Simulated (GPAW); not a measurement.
## BiTe: what the settings do to the optical spectrum

Settings are changed, step by step, from a base run on BiTe.

Program: GPAW 26.7.0. Level of theory: DFT, PBE, plane-wave PAW (GPAW data sets), scalar-relativistic, RPA, optical limit. Results are calculated unless marked as measured.

## 1. Set-up

The structure is cubic, space group Fm-3m (No. 225). Conventional cell: a = 6.470 Å, b = 6.470 Å, c = 6.470 Å, α = 90.00°, β = 90.00°, γ = 90.00°. Nearest to Bi lie 6 Te at 3.23 Å. Nearest to Te lie 6 Bi at 3.23 Å. Farther neighbours and most contacts between anions are not listed.

## 2. Ground state

The self-consistent density comes first; it also tells whether there is a gap, which decides the occupations and the need for a Drude term.

This step: DFT, PBE, plane-wave PAW (GPAW data sets), scalar-relativistic, ground state (GPAW 26.7.0).

Contents of gs.py:

```python
from ase import Atoms
from ase.dft.bandgap import bandgap
from gpaw import GPAW, PW, FermiDirac

atoms = Atoms(['Bi', 'Te'],
              cell=[[0.00000000, 3.23500000, 3.23500000],
                    [3.23500000, 0.00000000, 3.23500000],
                    [3.23500000, 3.23500000, 0.00000000]],
              scaled_positions=[[0.00000000, 0.00000000, 0.00000000],
                                [0.50000000, 0.50000000, 0.50000000]],
              pbc=[True, True, True])
atoms.calc = GPAW(mode=PW(450), xc='PBE', kpts={'size': (6, 6, 6), 'gamma': True},
                  occupations=FermiDirac(0.05), maxiter=150, txt='gs.txt')
print('energy (eV)', atoms.get_potential_energy())
print('Fermi level (eV)', atoms.calc.get_fermi_level())
print('valence electrons', atoms.calc.get_number_of_electrons())
print('gap (eV)', bandgap(atoms.calc, output=None)[0])
print('direct gap (eV)', bandgap(atoms.calc, direct=True, output=None)[0])
atoms.calc.write('gs.gpw')
```

Command:

```
OMP_NUM_THREADS=1 python gs.py
```

Numbers of over 12 decimals in the logs are rounded to 6 here.

Output:

```text
__  _  _
 | _ |_)|_||  |
 |__||  | ||/\| - 26.7.0

Versions:
  Python: 3.12.14
  ASE:    3.29.0
  Numpy:  2.5.5
  Scipy:  1.18.1
  Libxc:  7.0.0

Input parameters:
  mode=PW(ecut=450.000000),
  kpts=MonkhorstPack(size=(6, 6, 6), gamma=True),
  maxiter=150,
  occupations=Occupations(name='fermi-dirac', width=0.05, fixmagmom=False),
  xc=XC(name='PBE')

Diagonalizing LCAO Hamiltonian
Converting LCAO to pw mode

[...]
| band index |      eig [eV] | occ [0-2] |
|          0 |       -16.923 |     2.000 |
|        ... |               |           |
|          2 |       -16.917 |     2.000 |
|          3 |       -16.917 |     2.000 |
[...]
|         11 |         8.561 |     0.000 |
|         12 |         8.561 |     0.000 |

No gap
No difference between direct/indirect transitions

--- standard output ---
energy (eV) -7.996081
Fermi level (eV) 6.312680
valence electrons 21.0
gap (eV) 0.0
direct gap (eV) 0.0
[key lines of the parts left out:]
Converged in 9 steps
Free energy:      -8.005408
dipole moment: (-25.201451, -25.201451, -25.201451)  # |e|*Ang
```

The job ended after 6.3 s (1 thread of Arm Neoverse V2, shared host; peak memory 0.14 GiB).

This step gave:

* energy: -7.996 eV
* Fermi energy: 6.313 eV
* electrons: 21

There are states at the Fermi level within the smearing, so the occupations stay smeared and the carriers get a Drude term.

## 3. Bands for the response

The response needs many more empty bands than the density does.

This step: DFT, PBE, plane-wave PAW (GPAW data sets), scalar-relativistic, bands at fixed density (GPAW 26.7.0).

Contents of nscf.py:

```python
from ase.dft.bandgap import bandgap
from gpaw import GPAW, FermiDirac

calc = GPAW('gs.gpw').fixed_density(kpts={'size': (12, 12, 12), 'gamma': True}, nbands=29, convergence={'bands': 23},
                                    occupations=FermiDirac(0.05), txt='nscf.txt')
print('gap (eV)', bandgap(calc, output=None)[0])
print('direct gap (eV)', bandgap(calc, direct=True, output=None)[0])
calc.write('full.gpw', mode='all')
```

Command:

```
OMP_NUM_THREADS=1 python nscf.py
```

Output:

```text
Diagonalizing LCAO Hamiltonian
Converting LCAO to pw mode
convergence criteria:
- Maximum integral of absolute [eigenst]ate change: 4e-08 eV^2 / valence electron
maximum number of iterations: 150

SCF iterations
|iter     |      energy | eigst |  dens |
|iter:   1||             | +2.73 |       |
|iter:   2||             | +1.00 |       |
|iter:   3||             | -0.85 |       |
[...]
|iter:   7||             | -5.81 |       |
|iter:   8||             | -6.89 |       |
|iter:   9||             | -7.87c|       |
SCF steps: 9
  __  _  _
 | _ |_)|_||  |
 |__||  | ||/\| - 26.7.0

Versions:
  Python: 3.12.14
  ASE:    3.29.0
  Numpy:  2.5.5
  Scipy:  1.18.1
  Libxc:  7.0.0

Input parameters:
  mode=PW(ecut=450.000000),
  convergence={'bands': 23},
  gpts=array([24, 24, 24]),
  kpts=MonkhorstPack(size=(12, 12, 12), gamma=True),
  maxiter=150,
  nbands=29,
  occupations=Occupations(name='fermi-dirac', width=0.05, fixmagmom=False),
  parallel={},
  xc=XC(name='PBE')

--- standard output ---
gap (eV) 0.0
direct gap (eV) 0.0
```

It took 41 s on 1 thread; peak memory 0.22 GiB.

## 4. Dielectric function, RPA

Transitions between filled and empty bands, summed over the zone, give the optical response, so mesh, band count and broadening shape it.

The induced potential is part of this response.

This step: DFT, PBE, plane-wave PAW (GPAW data sets), scalar-relativistic, RPA, optical limit (GPAW 26.7.0).

Contents of df.py:

```python
from gpaw.response.df import DielectricFunction

df = DielectricFunction('full.gpw', frequencies={'type': 'nonlinear', 'domega0': 0.03, 'omega2': 8},
                        ecut=50,
                        eta=0.05,
                        nbands=23,
                        rate=0.03,
                        txt='df.txt')
for direction in ['x']:
    df.get_dielectric_function(xc='RPA', direction=direction, filename=f'df_{direction}.csv')
```

Command:

```
OMP_NUM_THREADS=1 python df.py
```

Output:

```text
Using integrator: PointIntegrator
NonLinearFrequencyDescriptor(from 0.000 to 41.107 eV, 439 points)
Nonperiodic BCs:  [False False False]
Using integrator: PointIntegrator
NonLinearFrequencyDescriptor(from 0.000 to 41.107 eV, 439 points)
Nonperiodic BCs:  [False False False]
Using integrator: PointIntegrator

Calculating chi0 body with:
    Ground state adapter containing:
    Number of spins: 1
    Number of kpoints: 1728
    Number of irreducible kpoints: 72
    Number of completely occupied states: 10
    Number of partially occupied states: 13

[...]
Integral kind: spectral function wings

Calculating drude chi0 with:
    Number of frequency points:439
    Plasma frequency decay rate: 0.03 eV

    Ground state adapter containing:
    Number of spins: 1
    Number of kpoints: 1728
    Number of irreducible kpoints: 72
    Number of completely occupied states: 10
    Number of partially occupied states: 13

Symmetries of q_c:
    Direct symmetries (Uq -> q): 48
    Indirect symmetries (TUq -> q): 0
In total 48 allowed symmetries.

72 groups of equivalent kpoints. 95.833333% reduction.

Integral kind: intraband
Plasma frequency:
[[7.88-0.j 0.  +0.j 0.  -0.j]
 [0.  +0.j 7.88-0.j 0.  -0.j]
 [0.  +0.j 0.  -0.j 7.88-0.j]]
```

It took 11 s on 1 thread; peak memory 0.29 GiB.

The Im ε, E ∥ x has structure finer than the step of the table below, so its rows give means over 0.5 eV, whole bins alone (the curve runs from 0.305 to 12.2 eV). Peaks (eV: height): 1.35: 9.44, 1.73: 11.1, 2.13: 18.3, 2.47: 9.85, 7.32: 5.69.

Sum at mesh points, not converged in k. The Im ε, E ∥ x by photon energy; means over each step:

photon energy (eV), Im ε, E ∥ x and a bar:
```
      1.0          9 #####################
      1.5          8 ###################
      2.0         13 ##############################
      2.5          7 ################
      3.0          4 ########
      3.5          3 ####
      4.0          1 ##
      4.5          1 
      5.0          1 
      5.5          1 #
      6.0          2 ###
      6.5          4 ########
      7.0          4 ########
      7.5          4 #######
      8.0          3 #####
      8.5          2 ##
      9.0          2 ##
      9.5          1 #
     10.0          1 #
     10.5          1 #
     11.0          1 
     11.5          1
```

## 5. Local-field cutoff, 130 eV

Local fields come from the short-wavelength part of the response; the cutoff sets how many plane waves describe it.

Edit df.py of step 4 so:

```diff
@@ -3,3 +3,3 @@
 df = DielectricFunction('full.gpw', frequencies={'type': 'nonlinear', 'domega0': 0.03, 'omega2': 8},
-                        ecut=50,
+                        ecut=130,
                         eta=0.05,
```

Command:

```
OMP_NUM_THREADS=1 python df.py
```

Output:

```text
Using integrator: PointIntegrator
NonLinearFrequencyDescriptor(from 0.000 to 41.107 eV, 439 points)
Nonperiodic BCs:  [False False False]
Using integrator: PointIntegrator
NonLinearFrequencyDescriptor(from 0.000 to 41.107 eV, 439 points)
Nonperiodic BCs:  [False False False]
Using integrator: PointIntegrator

Calculating chi0 body with:
    Ground state adapter containing:
    Number of spins: 1
    Number of kpoints: 1728
    Number of irreducible kpoints: 72
    Number of completely occupied states: 10
    Number of partially occupied states: 13

[...]
Integral kind: spectral function wings

Calculating drude chi0 with:
    Number of frequency points:439
    Plasma frequency decay rate: 0.03 eV

    Ground state adapter containing:
    Number of spins: 1
    Number of kpoints: 1728
    Number of irreducible kpoints: 72
    Number of completely occupied states: 10
    Number of partially occupied states: 13

Symmetries of q_c:
    Direct symmetries (Uq -> q): 48
    Indirect symmetries (TUq -> q): 0
In total 48 allowed symmetries.

72 groups of equivalent kpoints. 95.833333% reduction.

Integral kind: intraband
Plasma frequency:
[[7.88-0.j 0.  +0.j 0.  -0.j]
 [0.  +0.j 7.88-0.j 0.  -0.j]
 [0.  +0.j 0.  -0.j 7.88-0.j]]
```

Wall time 25 s (1 thread); peak memory 1.6 GiB.

The Im ε has structure finer than the step of the table below, so its rows give means over 0.5 eV, whole bins alone (the curve runs from 0.305 to 12.2 eV). Peaks (eV: height): base run 1.35: 9.44, 1.73: 11.1, 2.13: 18.3, 2.47: 9.85, 7.32: 5.69; local-field cutoff, 130 eV 1.35: 9.43, 1.73: 11.1, 2.13: 18.3, 2.47: 9.84, 7.32: 5.69.

The runs together. Im ε against photon energy; means over each step:

```csv
photon energy (eV),base run,"local-field cutoff, 130 eV"
1.0,9.30,9.30
1.5,8.47,8.46
2.0,12.8,12.8
2.5,7.30,7.30
3.0,4.22,4.23
3.5,2.63,2.63
4.0,1.47,1.48
4.5,0.962,0.964
5.0,1.01,1.02
5.5,1.41,1.41
6.0,1.95,1.94
6.5,4.23,4.22
7.0,4.15,4.15
7.5,3.80,3.80
8.0,2.69,2.69
8.5,1.60,1.61
9.0,1.62,1.63
9.5,1.22,1.22
10.0,1.16,1.16
10.5,1.07,1.07
11.0,0.852,0.853
11.5,0.918,0.919
```

## 6. Carrier damping, 0.4 eV

The Drude term's damping is changed.

Contents of df.py:

```python
from gpaw.response.df import DielectricFunction

df = DielectricFunction('full.gpw', frequencies={'type': 'nonlinear', 'domega0': 0.03, 'omega2': 8},
                        ecut=50,
                        eta=0.05,
                        nbands=23,
                        rate=0.4,
                        txt='df.txt')
for direction in ['x']:
    df.get_dielectric_function(xc='RPA', direction=direction, filename=f'df_{direction}.csv')
```

Command:

```
OMP_NUM_THREADS=1 python df.py
```

Output:

```text
Using integrator: PointIntegrator
NonLinearFrequencyDescriptor(from 0.000 to 41.107 eV, 439 points)
Nonperiodic BCs:  [False False False]
Using integrator: PointIntegrator
NonLinearFrequencyDescriptor(from 0.000 to 41.107 eV, 439 points)
Nonperiodic BCs:  [False False False]
Using integrator: PointIntegrator

Calculating chi0 body with:
    Ground state adapter containing:
    Number of spins: 1
    Number of kpoints: 1728
    Number of irreducible kpoints: 72
    Number of completely occupied states: 10
    Number of partially occupied states: 13

[...]
Integral kind: spectral function wings

Calculating drude chi0 with:
    Number of frequency points:439
    Plasma frequency decay rate: 0.4 eV

    Ground state adapter containing:
    Number of spins: 1
    Number of kpoints: 1728
    Number of irreducible kpoints: 72
    Number of completely occupied states: 10
    Number of partially occupied states: 13

Symmetries of q_c:
    Direct symmetries (Uq -> q): 48
    Indirect symmetries (TUq -> q): 0
In total 48 allowed symmetries.

72 groups of equivalent kpoints. 95.833333% reduction.

Integral kind: intraband
Plasma frequency:
[[7.88-0.j 0.  +0.j 0.  -0.j]
 [0.  +0.j 7.88-0.j 0.  -0.j]
 [0.  +0.j 0.  -0.j 7.88-0.j]]
```

Run time: 11 s. Hardware: 1 thread; peak memory 0.29 GiB.

The runs together. Table of Im ε by photon energy; read off at these points:

```csv
photon energy (eV),base run,"carrier damping, 0.4 eV"
0.50,74.0,-
1.00,8.42,-
1.35,9.41,25.0
1.50,7.17,18.9
1.73,11.0,18.9
2.00,15.0,20.3
2.13,18.3,22.7
2.50,9.07,11.9
3.00,3.64,5.28
3.50,3.74,4.78
4.00,1.24,1.94
4.50,0.793,1.29
5.00,1.19,1.56
5.50,1.58,1.85
6.00,1.59,1.80
6.50,4.71,4.88
7.00,3.91,4.04
7.32,5.67,5.78
7.50,3.50,3.61
8.00,2.50,2.59
8.50,1.40,1.47
9.00,1.51,1.58
9.50,1.33,1.38
10.00,1.05,1.10
10.50,1.18,1.22
11.00,0.809,0.843
11.50,0.961,0.991
12.00,0.550,0.577
```

## 7. Summary of results

In words: The carriers' damping of 0.03 eV is typed, not computed; it shapes the response at the lowest energies. Spin-orbit coupling is left out although heavy atoms are present. The curves end at 12 eV, about where the summed bands run out. GPAW's carrier term has the form −ωp²/(ω + i·rate)², which damps like twice the rate and fails at low energy, so the curves leave the lowest energies out. In the base run the sum runs over mesh points 0.14 Å⁻¹ apart with no interpolation, so peaks are partly noise of the mesh, and the Drude plasma energy, a sum over the Fermi surface, isn't converged.

[Machine, clock and banner lines and Python warnings are left out of the logs.]

[Logs are printed without paths, hosts, clocks, repeated set-up lines and the standing remarks that a program may print on its own settings, such as how far it seeks lower states.]

[Hosts, paths, dates, database ids (printed as entryN), source tags and the programs' standing remarks are cut or masked in the printed files.]
